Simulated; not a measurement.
# Magnetocrystalline anisotropy of LaCrGe3

Wanted: the anisotropy energy of LaCrGe3 on more than one mesh.

Main program and level: unnamed code; PBEsol; plane-wave spin-polarised DFT, collinear, default PAW files, self-consistent single point.

Most raw output is cut from this account.

In doubt: warnings of the run leave room for a lower electronic state (in some of the runs), so energies may not be the lowest and differences between runs may mislead.

## 1. The structure

Symmetry: P6_3/mmc, No. 194, hexagonal system. The conventional cell has a = 6.200 Å, b = 6.200 Å, c = 5.766 Å, α = 90.00°, β = 90.00°, γ = 120.00°. La has 12 Ge at 3.11 to 3.25 Å nearest. Nearest to Cr lie 6 Ge at 2.53 Å. Nearest to Ge lie 2 Cr at 2.53 Å and 2 Ge at 2.60 Å and 4 La at 3.11 to 3.25 Å. Farther neighbours are not listed.

## 2. The magnetic state

The anisotropy is taken about the ferromagnetic state from the start «ferro ++», the lowest with moments of 4 typed orders that finished (1 did not); other orders were not tried. Wavevectors q are in fractions of the reciprocal vectors of the smallest cell of the crystal, not of the conventional one.

Contents of input.yaml:

```yaml
crystal:
  lattice:
    - [6.2004, 0.0, 0.0]
    - [-3.1002, 5.3697039136, 0.0]
    - [0.0, 0.0, 5.766]
  atoms:
    - { symbol: La, position: [0.3333333333, 0.6666666667, 0.75] }
    - { symbol: La, position: [0.6666666667, 0.3333333333, 0.25] }
    - { symbol: Cr, position: [0.0, 0.0, 0.0], spin: 2.5 }
    - { symbol: Cr, position: [0.0, 0.0, 0.5], spin: 2.5 }
    - { symbol: Ge, position: [0.19335, 0.3867, 0.25] }
    - { symbol: Ge, position: [0.80665, 0.19335, 0.75] }
    - { symbol: Ge, position: [0.6133, 0.80665, 0.25] }
    - { symbol: Ge, position: [0.80665, 0.6133, 0.75] }
    - { symbol: Ge, position: [0.19335, 0.80665, 0.25] }
    - { symbol: Ge, position: [0.3867, 0.19335, 0.75] }
magnetization:
  spin_polarized: true
kpoints:
  mp_grid: { grid: [6, 6, 6] }
hamiltonian:
  xc: pbesol
scf:
  occupations: { method: fermi_dirac, width: 0.05 }
checkpoint:
  write: ground.run
  compress: false
  write_wavefunctions: false
  write_every: 100000
```

Started as:

```sh
$ dft run input.yaml --threads 4 --pin off --max-ram 15360MiB --backend cpu --events-out ev --progress --plain --runs-dir out
```

Wall time 14 s (4 threads of Intel Xeon 6975P-C (Granite Rapids), shared host); peak memory 1.2 GiB; 48 s of CPU time.

Site moment by atom:

```csv
atom,site moment (μB)
La1,-0.06
La2,-0.06
Cr3,1.50
Cr4,1.50
Ge5,-0.04
Ge6,-0.04
Ge7,-0.04
Ge8,-0.04
Ge9,-0.04
Ge10,-0.04
```

## 3. Anisotropy on a 6×6×4 mesh

Without spin–orbit coupling the computed energy does not depend on the moments' direction. This run adds it in second variation and turns the moments along several directions.

input.yaml: that of step 2 with these lines changed.

```diff
@@ -8,4 +8,4 @@
     - { symbol: La, position: [0.6666666667, 0.3333333333, 0.25] }
-    - { symbol: Cr, position: [0.0, 0.0, 0.0], spin: 2.5 }
-    - { symbol: Cr, position: [0.0, 0.0, 0.5], spin: 2.5 }
+    - { symbol: Cr, position: [0.0, 0.0, 0.0], spin: 1.5 }
+    - { symbol: Cr, position: [0.0, 0.0, 0.5], spin: 1.5 }
     - { symbol: Ge, position: [0.19335, 0.3867, 0.25] }
@@ -24,6 +24,9 @@
   occupations: { method: fermi_dirac, width: 0.05 }
+  lower_state_search: "off"
+output:
+  eigenstates:
+    nscf_kmesh: { grid: [6, 6, 4] }
+    top_band: c134
+    magnetocrystalline_anisotropy: {}
 checkpoint:
-  write: ground.run
-  compress: false
-  write_wavefunctions: false
-  write_every: 100000
+  read: ground.run
```

Wall time 68 s (4 threads); peak memory 1.5 GiB.

Numbers from this step:

- free energy: -44546.8967 eV
- magnetization: 2.664 μB
- symmetry operations: 24
- final state: ferromagnetic
- kernel scale: 1.040
- Goldstone residual: 0.01315
- uniaxial constants K1, K2: 0.1988, 4.12e-4 meV
- K1, K2 by tetrahedra: 0.2379, 0.1548 meV

Force theorem, second variation; meV a cell from the first direction. Anisotropy, by row:

```csv
x,y,z,energy (meV),energy tetrahedra (meV),beyond first order (meV),on atom La1 (meV),on atom La2 (meV),on atom Cr3 (meV),on atom Cr4 (meV),on atom Ge5 (meV)
0,0,1,0,0,6.09e-5,0,0,0,0,0
1,0,0,0.1993,0.3943,6.26e-5,0.05706,0.05706,0.05335,0.05335,0.004183
0.866,0.5,0,0.1993,0.3912,6.26e-5,0.05706,0.05706,0.05335,0.05335,2.91e-4
0.7071,0,0.7071,0.09952,0.1579,5.32e-5,0.0285,0.0285,0.02666,0.02666,0.002062
```

Energies count from the first direction. A cell here is the cell of the run, with 10 atoms. «Beyond first order» is the run's estimate of what its approximation leaves out. The last columns give the parts found on single atoms (the first five of 10), which need not add up to the whole.

The directions spread over 0.199 meV a cell, the easiest of those tried, (0.00, 0.00, 1.00), lying 0° from the conventional c axis. The largest of the run's measures of uncertainty (scatter between sub-meshes where computed, gap between the sums, terms beyond first order) is 0.195 meV.

## 4. Anisotropy on a 10×10×10 mesh

Differences of this size are sensitive to the sampling, so the pass is repeated on another mesh.

input.yaml: that of step 3 with these lines changed.

```diff
@@ -27,3 +27,3 @@
   eigenstates:
-    nscf_kmesh: { grid: [6, 6, 4] }
+    nscf_kmesh: { grid: [10, 10, 10] }
     top_band: c134
```

Elapsed: 2.1 min, on 4 threads; peak memory 3.1 GiB.

Numbers from this step:

- free energy: -44546.8967 eV
- magnetization: 2.664 μB
- symmetry operations: 24
- final state: ferromagnetic
- kernel scale: 1.043
- Goldstone residual: 0.01358
- uniaxial constants K1, K2: 0.2367, -1.15e-5 meV
- K1, K2 by tetrahedra: 0.2464, 0.01562 meV

Force theorem, second variation; meV a cell from the first direction. Anisotropy, by row:

```csv
x,y,z,energy (meV),energy tetrahedra (meV),beyond first order (meV),spread (meV),spread tetrahedra (meV),on atom La1 (meV),on atom La2 (meV),on atom Cr3 (meV),on atom Cr4 (meV),on atom Ge5 (meV)
0,0,1,0,0,5.65e-5,0,0,0,0,0,0,0
1,0,0,0.2367,0.2623,5.11e-5,0.08966,0.2898,0.06172,0.06172,0.0528,0.0528,0.00661
0.866,0.5,0,0.2367,0.2616,5.11e-5,0.09423,0.3021,0.06172,0.06172,0.0528,0.0528,0.0038
0.7071,0,0.7071,0.1184,0.1271,4.97e-5,0.04477,0.1838,0.03084,0.03084,0.02643,0.02643,0.003306
```

The directions spread over 0.237 meV a cell, the easiest of those tried, (0.00, 0.00, 1.00), lying 0° from the conventional c axis. The largest of the run's measures of uncertainty (scatter between sub-meshes where computed, gap between the sums, terms beyond first order) is 0.302 meV.

## 5. Convergence

```csv
mesh,range of energies (meV a cell),"easiest, from c (°)",time
6×6×4,0.199,0,68 s
10×10×10,0.237,0,2.1 min
```

## 6. What came out

* easiest direction tried: (0.00, 0.00, 1.00)
* angle of the lowest from c: 0°
* spread of the directions' energies: 0.237 meV a cell

On the finest mesh the easiest of the directions tried lies 0° from the c axis, and turning to the hardest one tried costs 0.237 meV a cell of 10 atoms; the run's largest measure of uncertainty is 0.302 meV. Between the last two meshes the direction of the smeared sum stays and the size goes from 0.199 to 0.237 meV, so the size is not converged.

What this leaves open: The anisotropy comes from the force theorem. The anisotropy from dipole–dipole forces, which matters for large moments, is not included. The cell is a database entry; whether it is the phase that this substance takes at low temperature was not checked, so the results belong to this structure alone.

[Logs and program files are shortened in this print: banners, set-up blocks, solver, clock and traceback lines can be left out without a mark of their own.]

[Logs are printed without paths, hosts, clocks, repeated set-up lines and the standing remarks that a program may print on its own settings, such as how far it seeks lower states.]

[Hosts, paths, dates, database ids (printed as entryN), source tags and the programs' standing remarks are cut or masked in the printed files.]

[Where a cell is said to come from a database of computed structures, the database is the Materials Project.]
